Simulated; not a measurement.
## hypothetical CoBRu3: parallel and opposed starts: cost of one run

LDA; plane-wave spin-polarised DFT, collinear, default PAW files, self-consistent single point. The cell holds 10 atoms.

This order needs a doubled cell of 10 atoms.

input.yaml reads:

```yaml
crystal:
  lattice:
    - [3.93083773, 0.0, 0.0]
    - [0.0, 3.93083773, 0.0]
    - [0.0, 0.0, 7.86167546]
  atoms:
    - { symbol: Ru, position: [0.0, 0.5, 0.25] }
    - { symbol: Ru, position: [0.0, 0.5, 0.75] }
    - { symbol: Ru, position: [0.5, 0.5, 0.0] }
    - { symbol: Ru, position: [0.5, 0.5, 0.5] }
    - { symbol: Ru, position: [0.5, 0.0, 0.25] }
    - { symbol: Ru, position: [0.5, 0.0, 0.75] }
    - { symbol: Co, position: [0.0, 0.0, 0.0], spin: 2.0 }
    - { symbol: Co, position: [0.0, 0.0, 0.5], spin: -2.0 }
    - { symbol: B, position: [0.5, 0.5, 0.25] }
    - { symbol: B, position: [0.5, 0.5, 0.75] }
magnetization:
  spin_polarized: true
kpoints:
  mp_grid: { grid: [8, 8, 4] }
hamiltonian:
  xc: lda
scf:
  occupations: { method: fermi_dirac, width: 0.15 }
checkpoint:
  write: ground.run
  compress: false
  write_wavefunctions: false
  write_every: 100000
```

On the command line:

```console
dft run input.yaml --threads 2 --pin off --max-ram 5120MiB --backend cpu --events-out ev --progress --plain --runs-dir out
```

The cutoff in use is 420 eV. For reference, a run of the same kind (10 atoms, 19 k-points, 85 bands, 2,421 plane waves and two spins; 16 SCF cycles) took 17 s and 0.63 GiB on the same hardware.

In doubt: warnings of the run leave room for a lower electronic state (in some of the runs), so energies may not be the lowest and differences between runs may mislead.

**Question.** How long does this run take on 2 threads of Arm Neoverse V2, shared host, and how much memory does it need?

A cutoff of 420 eV is a sphere of radius 10.5 Å⁻¹, so a cell of 121 Å³ holds about V·G³/6π² = 2,374 plane waves. Symmetry cuts the 8×8×4 mesh from 256 to 45 points. The run has 45 k-points, 85 bands, 2,379 plane waves and two spins. Taking the work of a cycle as k-points × spins × bands × plane waves, that is 2.3 times the reference, or 39 s at the reference's 16 cycles. The run needed 15 SCF cycles, which makes it about 37 s. One copy of the wavefunctions takes 0.27 GiB at 16 bytes a coefficient, against 0.12 GiB in the reference; grids, projectors and work arrays come on top. Measured: about 34 s, with a peak of 0.83 GiB. The estimate holds within 25 %.

[Logs and program files are shortened in this print: banners, set-up blocks, solver, clock and traceback lines can be left out without a mark of their own.]

[Logs are printed without paths, hosts, clocks, repeated set-up lines and the standing remarks that a program may print on its own settings, such as how far it seeks lower states.]

[Hosts, paths, dates, database ids (printed as entryN), source tags and the programs' standing remarks are cut or masked in the printed files.]

[Where a cell is said to come from a database of computed structures, the database is the Materials Project.]
